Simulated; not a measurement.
## Na_i (8-fold void) in NaCl (Fm-3m), charge −1

How does the lattice of NaCl (Fm-3m) respond to Na_i (8-fold void) at charge −1, and which states lie at the filling edge? The model is a cell of 54 host atoms with 1 Na put in.

Method: plane-wave PAW DFT, PBEsol and r2SCAN; relaxation and single points of a defect supercell at fixed charge in a uniform background.

Report form: the programs' logs are mostly left out.

## Step 1: The starting structure

The cell holds 55 atoms: 28 Na and 27 Cl. Its edges and angles: a = 11.883 Å, b = 11.883 Å, c = 11.883 Å, α = 60.0°, β = 60.0°, γ = 60.0°. It derives from NaCl (space group Fm-3m). Nearest the centre at fractional (0.250, 0.250, 0.917): Na55 at 0.00 Å, Na25 at 2.43 Å, Cl2 at 2.43 Å, Na19 at 2.43 Å, Na7 at 2.43 Å, Cl12 at 2.43 Å, Cl24 at 2.43 Å, Na29 at 2.43 Å. The cell carries charge −1.

The host's dielectric constants go in as inputs: 2.56 for the electrons alone, 6.02 with the ions, from a response run on this crystal (DFPT, PBEsol) at that run's own cell.

The cell's shortest repeat is 11.9 Å.

## Step 2: Geometry, PBEsol

Random displacements of about 0.05 Å break the site symmetry at the start, so that the relaxation can reach a distorted minimum if there is one. Forces are taken at one point at (¼, ¼, ¼). The cell holds 1 electron more than the neutral one, with a uniform background that keeps it neutral on the whole.

qm1.relax/input.yaml reads:

```yaml
crystal:
  lattice:
    - [0.0, 8.4028819, 8.4028819]
    - [8.4028819, 0.0, 8.4028819]
    - [8.4028819, 8.4028819, 0.0]
  atoms:
    - { symbol: Na, position: [0.0, 0.0, 0.0] }
    - { symbol: Cl, position: [0.16666667, 0.16666667, 0.16666667] }
    - { symbol: Na, position: [0.0, 0.0, 0.33333333] }
    - { symbol: Cl, position: [0.16666667, 0.16666667, 0.5] }
    - { symbol: Na, position: [0.0, 0.0, 0.66666667] }
    - { symbol: Cl, position: [0.16666667, 0.16666667, 0.83333333] }
    - { symbol: Na, position: [0.0, 0.33333333, 0.0] }
    - { symbol: Cl, position: [0.16666667, 0.5, 0.16666667] }
    - { symbol: Na, position: [0.0, 0.33333333, 0.33333333] }
    - { symbol: Cl, position: [0.16666667, 0.5, 0.5] }
    - { symbol: Na, position: [0.0, 0.33333333, 0.66666667] }
    - { symbol: Cl, position: [0.16666667, 0.5, 0.83333333] }
    - { symbol: Na, position: [0.0, 0.66666667, 0.0] }
    - { symbol: Cl, position: [0.16666667, 0.83333333, 0.16666667] }
    - { symbol: Na, position: [0.0, 0.66666667, 0.33333333] }
    - { symbol: Cl, position: [0.16666667, 0.83333333, 0.5] }
    - { symbol: Na, position: [0.0, 0.66666667, 0.66666667] }
    - { symbol: Cl, position: [0.16666667, 0.83333333, 0.83333333] }
    - { symbol: Na, position: [0.33333333, 0.0, 0.0] }
    - { symbol: Cl, position: [0.5, 0.16666667, 0.16666667] }
    - { symbol: Na, position: [0.33333333, 0.0, 0.33333333] }
    - { symbol: Cl, position: [0.5, 0.16666667, 0.5] }
    - { symbol: Na, position: [0.33333333, 0.0, 0.66666667] }
    - { symbol: Cl, position: [0.5, 0.16666667, 0.83333333] }
    - { symbol: Na, position: [0.33333333, 0.33333333, 0.0] }
    - { symbol: Cl, position: [0.5, 0.5, 0.16666667] }
    - { symbol: Na, position: [0.33333333, 0.33333333, 0.33333333] }
    - { symbol: Cl, position: [0.5, 0.5, 0.5] }
    - { symbol: Na, position: [0.33333333, 0.33333333, 0.66666667] }
    - { symbol: Cl, position: [0.5, 0.5, 0.83333333] }
    - { symbol: Na, position: [0.33333333, 0.66666667, 0.0] }
    - { symbol: Cl, position: [0.5, 0.83333333, 0.16666667] }
    - { symbol: Na, position: [0.33333333, 0.66666667, 0.33333333] }
    - { symbol: Cl, position: [0.5, 0.83333333, 0.5] }
    - { symbol: Na, position: [0.33333333, 0.66666667, 0.66666667] }
    - { symbol: Cl, position: [0.5, 0.83333333, 0.83333333] }
    - { symbol: Na, position: [0.66666667, 0.0, 0.0] }
    - { symbol: Cl, position: [0.83333333, 0.16666667, 0.16666667] }
    - { symbol: Na, position: [0.66666667, 0.0, 0.33333333] }
    - { symbol: Cl, position: [0.83333333, 0.16666667, 0.5] }
    - { symbol: Na, position: [0.66666667, 0.0, 0.66666667] }
    - { symbol: Cl, position: [0.83333333, 0.16666667, 0.83333333] }
    - { symbol: Na, position: [0.66666667, 0.33333333, 0.0] }
    - { symbol: Cl, position: [0.83333333, 0.5, 0.16666667] }
    - { symbol: Na, position: [0.66666667, 0.33333333, 0.33333333] }
    - { symbol: Cl, position: [0.83333333, 0.5, 0.5] }
    - { symbol: Na, position: [0.66666667, 0.33333333, 0.66666667] }
    - { symbol: Cl, position: [0.83333333, 0.5, 0.83333333] }
    - { symbol: Na, position: [0.66666667, 0.66666667, 0.0] }
    - { symbol: Cl, position: [0.83333333, 0.83333333, 0.16666667] }
    - { symbol: Na, position: [0.66666667, 0.66666667, 0.33333333] }
    - { symbol: Cl, position: [0.83333333, 0.83333333, 0.5] }
    - { symbol: Na, position: [0.66666667, 0.66666667, 0.66666667] }
    - { symbol: Cl, position: [0.83333333, 0.83333333, 0.83333333] }
    - { symbol: Na, position: [0.25, 0.25, 0.916667] }
  host:
    repeats: [3, 3, 3]
    atoms:
      - { symbol: Na, position: [0.0, 0.0, 0.0] }
      - { symbol: Cl, position: [0.5, 0.5, 0.5] }
total_charge: -1
basis:
  ecutwfc: 420
  xc_grid: 2
hamiltonian:
  xc: pbesol
  pseudopotentials: { kind: paw, paw: { folder: soft_1 }, xc_functional: pbe }
kpoints:
  mp_grid: { grid: [1, 1, 1], shift: [0.25, 0.25, 0.25] }
scf:
  occupations: { method: fixed }
  max_iter: 80
output:
  forces: true
  charged_corrections:
    epsilon: 2.56
    static_epsilon: 6.02
    defect_position: [0.25, 0.25, 0.916667]
relax:
  f_tol: 0.02
  max_steps: 80
  random_displacement: { amplitude: 0.05, seed: 8462 }
checkpoint:
  write: "../qm1.relax.run"
  compress: false
  write_wavefunctions: true
  write_every: 100000
```

Command:

```console
dft run input.yaml --threads 4 --pin off --max-ram 7536MiB --backend cpu --events-out ev --progress --plain --runs-dir out
```

The job ended after 51 s (4 threads of Arm Neoverse V2, shared host; peak memory 2 GiB; 3.2 min of CPU time).

Step by step:

| step | energy less that of the first step (eV) | largest force component (eV/Å) |
| --- | --- | --- |
| 1 | 0.0000 | 0.9131 |
| 2 | -0.8082 | 0.5483 |
| 3 | -1.2631 | 0.1708 |
| 4 | -1.3262 | 0.0420 |
| 5 | -1.3307 | 0.0030 |

The atoms that moved most (Å, from the sites as typed, ahead of the random displacement, the mean shift of all atoms taken out):

| atom | dx | dy | dz | length |
| --- | --- | --- | --- | --- |
| Na29 | -0.248 | -0.249 | 0.251 | 0.432 |
| Na7 | 0.251 | -0.249 | -0.248 | 0.432 |
| Na19 | -0.248 | 0.252 | -0.247 | 0.431 |
| Na25 | 0.245 | 0.246 | 0.244 | 0.424 |
| Cl6 | -0.064 | -0.065 | -0.064 | 0.112 |
| Cl12 | 0.061 | -0.061 | 0.061 | 0.105 |
| Cl24 | -0.060 | 0.062 | 0.060 | 0.105 |
| Cl2 | 0.060 | 0.061 | -0.059 | 0.104 |

The largest force component ends at 0.0030 eV/Å, within the tolerance of 0.02 eV/Å. The energy fell by 1.33 eV, counted from the randomly displaced start.

Neighbours of Na55 at the end:

| atom | distance (Å) |
| --- | --- |
| Cl6 | 2.530 |
| Cl12 | 2.533 |
| Cl24 | 2.533 |
| Cl2 | 2.533 |
| Na29 | 2.854 |
| Na7 | 2.855 |
| Na19 | 2.855 |
| Na25 | 2.858 |

## Step 3: Single point

Defect states can disperse in a cell of this size, so the energy is taken again at a 2×2×2 shifted mesh, on the relaxed structure. This run also reports how far each state near the gap is spread.

The sampling is now a 2×2×2 shifted mesh.

qm1.point/input.yaml reads:

```yaml
crystal:
  checkpoint: "../qm1.relax.run"
  host: checkpoint
total_charge: -1
basis:
  ecutwfc: 420
  xc_grid: 2
hamiltonian:
  xc: pbesol
  pseudopotentials: { kind: paw, paw: { folder: soft_1 }, xc_functional: pbe }
kpoints:
  mp_grid: { grid: [2, 2, 2], shift: [0.5, 0.5, 0.5] }
scf:
  occupations: { method: fermi_dirac, width: 0.01 }
  max_iter: 80
output:
  forces: true
  eigenvalues: true
  charged_corrections:
    epsilon: 2.56
    static_epsilon: 6.02
    defect_position: [0.25, 0.25, 0.916667]
  eigenstates: { localisation: true }
  populations: true
  band_densities: [{ bands: [v1, v1] }, { bands: [c1, c1] }]
  write_density: true
  write_potential: true
  volumetric_format: npy
  elf: true
checkpoint:
  read: "../qm1.relax.run"
  write: "../qm1.point.run"
  compress: false
  write_wavefunctions: false
  write_every: 100000
```

Elapsed: 80 s, on 4 threads; peak memory 5.1 GiB.

Under PBEsol at a 2×2×2 shifted mesh the largest force component on this structure is 0.06 eV/Å.

From eigenstates.tsv, first k-point; energies on the run's zero. The participation number counts the atoms that a state is spread over, of 55; bands count from 0.

| spin | band | energy (eV) | occupation | participation | largest share on | share |
| --- | --- | --- | --- | --- | --- | --- |
| both | 215 | 1.049 | 2.00 | 23.4 | Cl40 | 0.07 |
| both | 216 | 1.095 | 2.00 | 23.7 | Cl16 | 0.08 |
| both | 217 | 1.095 | 2.00 | 23.7 | Cl54 | 0.08 |
| both | 218 | 1.212 | 2.00 | 25.9 | Cl18 | 0.07 |
| both | 219 | 1.212 | 2.00 | 25.9 | Cl42 | 0.07 |
| both | 220 | 6.365 | 2.00 | 51.3 | Na29 | 0.03 |
| both | 221 | 7.573 | 0.00 | 45.2 | Na25 | 0.05 |
| both | 222 | 7.978 | 0.00 | 42.6 | Na55 | 0.06 |
| both | 223 | 8.063 | 0.00 | 32.8 | Na29 | 0.09 |
| both | 224 | 8.064 | 0.00 | 32.9 | Na19 | 0.10 |
| both | 225 | 8.190 | 0.00 | 45.9 | Na25 | 0.06 |

Under PBEsol at the first k-point of a 2×2×2 shifted mesh, the highest filled state is spread over 51 of 55 atoms, and the lowest empty one, 1.21 eV above it, is spread over 45 of 55 atoms.

Löwdin populations of the atoms near the centre, and their excess over far atoms of the same element, which can also hold differences between inequivalent host sites (the log counts sites from 0):

| atom | distance from the centre (Å) | electrons | excess |
| --- | --- | --- | --- |
| Na55 | 0.01 | 8.455 | 0.104 |
| Cl2 | 2.52 | 7.657 | 0.000 |
| Cl12 | 2.53 | 7.657 | 0.000 |
| Cl24 | 2.53 | 7.657 | 0.000 |
| Cl6 | 2.54 | 7.657 | 0.000 |
| Na25 | 2.84 | 8.392 | 0.041 |
| Na7 | 2.86 | 8.389 | 0.038 |
| Na19 | 2.86 | 8.389 | 0.038 |

Smooth density of the highest filled band in the ac plane at fractional y = 0.250, through the centre, with atoms of Na within 0.45 Å of it.

Ten steps, logarithmic in the rise over the least value, from '0' (0.02 × 1e-2 Å⁻³) to '9' (1.63 × 1e-2 Å⁻³), each cell a mean:
```
778887555688877666555544445555666
666777589767766666665543334555666
543345558845532345665542000245566
531342456556413422556542133114555
542466247887634662355553135411455
554234226788763343245554312320345
455542135778876422345544432001344
445555556677777655555544444333344
444555666666666666655554444444444
433445566665545566665544333444444
320013455554311235555542101234444
310231145554202312455542133103444
430354113554303541145543035411344
443134202444431232034444212320244
444421112343443211234433332101344
444554434444344443344433444433445
555555555554444555444444445555555
555555666554434455555444334555555
542234566654310134555442101345665
531342256665302312455542123024566
652466235666413541145543135412566
765334225676541232034444312310456
777753246777665321134444432102456
778876556788776654444443444444566
```
Columns run along a (11.9 Å), rows up along c (11.9 Å). Atoms in or near the plane, at fractional coordinates: Na at (0.25, 0.92).

Smooth density of the lowest empty band in the ac plane at fractional y = 0.250, through the centre, with atoms of Na within 0.45 Å of it.

Ten steps, logarithmic in the rise over the least value, from '0' (0.02 × 1e-2 Å⁻³) to '9' (1.43 × 1e-2 Å⁻³), each cell a mean:
```
677887456688776555555443344555666
666676489767766555555443333445566
542234458846543334454432111234455
432443245556522433444431013312345
443466336777633564344432024431234
444345325788763344344443212321123
234433235677776433445443332222332
223444455677777655555543344444443
432344555666666666666654444555554
432223455666555566666654444455555
432111245555432235566654222345555
431233124555422322456553134324455
431244313444422453245554135532444
432112112344432232134554312321344
333210013333343322234444443223444
433433334443334444445544455545555
554444444444333444555555455556666
554444445554433334455554444566666
543333445554321223345543212345666
543454245554311232234443134324666
653465335555321232224443224522566
765323125665431111123444322311456
777754356776554322233333443333456
778876567787765544444433344445566
```
Columns run along a (11.9 Å), rows up along c (11.9 Å). Atoms in or near the plane, at fractional coordinates: Na at (0.25, 0.92).

Valence density in the ac plane at fractional y = 0.250, through the centre, with atoms of Na within 0.45 Å of it. It is the smooth field of the valence electrons, not physical close to the nuclei.

Ten steps, logarithmic in the rise over the least value, from '0' (0 e/Å³) to '9' (17 e/Å³), each cell a mean:
```
000001465200000000000000000000000
000001499830000000000000000000000
011111169851111110000001121100000
012332113431122321000001233210000
012333210000012333100000234331000
001233210000001233210000123332100
110111110000000112110011001111100
111000000000000000000011100000000
000000000000000000000000000000000
000000000000000000000000000000000
011211000000111110000001121100000
012332100000122321000001233210000
002343310000013332100000234331000
001233321000012333210000123332100
110011111011100112110111001111101
111000000001110000000011100000000
000000000000000000000000000000000
001000000000000000000000000000000
011221000000112110000001121100000
012332100000123321000001233210000
001333210000012332100001233321000
000123210000011232210000122321100
000011110000000111100111001111000
000000110000000000000011100000000
```
Columns run along a (11.9 Å), rows up along c (11.9 Å). Atoms in or near the plane, at fractional coordinates: Na at (0.25, 0.92).

## Step 4: Single point on the relaxed structure, r2SCAN

r2SCAN on the same structure is run to see how far the result rests on the functional, though not on the errors that semilocal functionals share; the sampling changes too, to one point at (¼, ¼, ¼), so differences hold both changes.

The sampling is now one point at (¼, ¼, ¼).

qm1.r2scan/input.yaml reads:

```yaml
crystal:
  checkpoint: "../qm1.relax.run"
  host: checkpoint
total_charge: -1
basis:
  ecutwfc: 500
  xc_grid: 2
hamiltonian:
  xc: r2scan
  pseudopotentials: { kind: paw, paw: { folder: soft_1 } }
kpoints:
  mp_grid: { grid: [1, 1, 1], shift: [0.25, 0.25, 0.25] }
scf:
  occupations: { method: fermi_dirac, width: 0.01 }
  max_iter: 80
output:
  forces: true
  eigenvalues: true
  charged_corrections:
    epsilon: 2.56
    static_epsilon: 6.02
    defect_position: [0.25, 0.25, 0.916667]
checkpoint:
  write: "../qm1.r2scan.run"
  compress: false
  write_wavefunctions: false
  write_every: 100000
```

It took 32 s on 4 threads; peak memory 2.7 GiB.

Under r2SCAN at one point at (¼, ¼, ¼) the largest force component on this structure is 0.02 eV/Å. Filled and empty levels lie 1.18 eV apart, against 1.20 eV under PBEsol at the same k-points.

From the caveats of place-levels on the PBEsol run of this state at a 2×2×2 shifted mesh, each cut to its opening words:

- charge −1: how wide its charge is, is not read beside other atoms or cores, and a band state would take no correction
- charge −1: a band-filling correction moves a carrier to the host's band edge, which changes its energy by -0.787 eV
- charge −1: its displacements don't fall off away from the defect: farther atoms stand 0.037 Å off the host's places

## Step 5: Summary of results

* charge: −1
* total moment: none, the run has no spin polarisation
* energy gained in the first finished relaxation of this state as set up: 1.33 eV, from the start as set up
* largest displacement from the places given at the start (PBEsol): 0.43 Å
* neighbours of Na55 (PBEsol): Cl 2.53, Cl 2.53, Cl 2.53, Cl 2.53, Na 2.85, Na 2.85, Na 2.86, Na 2.86 Å
* highest filled state at the first k-point: spread over 51 of 55 atoms
* lowest empty state at the first k-point: 1.21 eV above it, spread over 45 of 55 atoms

**Reading.** At charge −1 the cell relaxes by 1.33 eV from its start (a figure that depends in part on that start) in its first finished relaxation; after the last one (PBEsol) atoms stand up to 0.43 Å from the places given at the start; at the first k-point the highest filled state is spread over 51 of 55 atoms and the lowest empty one lies 1.21 eV above it. place-levels (PBEsol) holds charge −1 at 0 μB, and puts (0/−1) at 5.05 eV (with band filling) above the valence top, with a gap of 5.01 eV. The energy fell by 1.331 eV from the randomly displaced start; against the sites as typed, Na29 ends farthest off, by 0.43 Å, once the mean shift is taken out. Against a neutral run at the same places, place-levels reads the difference in charge as wide (3.16 Å where it is widest against the cell, wide from 1.68 Å); the carrier so read can be that of either run. Under PBEsol at a 2×2×2 shifted mesh, the place-levels run that reads this state adds a band-filling term of -0.79 eV, which it does where it finds carriers beyond a band edge of the host. Under r2SCAN at one point at (¼, ¼, ¼), the place-levels run that reads this state adds a band-filling term of -0.20 eV, which it does where it finds carriers beyond a band edge of the host. Limits: PBEsol makes the gap too small and tends to spread out bound carriers.

[Logs are printed without paths, hosts, clocks, repeated set-up lines and the standing remarks that a program may print on its own settings, such as how far it seeks lower states.]

[Hosts, paths, dates, database ids (printed as entryN), source tags and the programs' standing remarks are cut or masked in the printed files.]

[A defect's name tells the site on which it was built; relaxed atoms can leave that site.]

[For some hosts the program warned that the k-mesh of the response run may be too coarse for force constants and the static dielectric constant; such warnings are not shown here.]
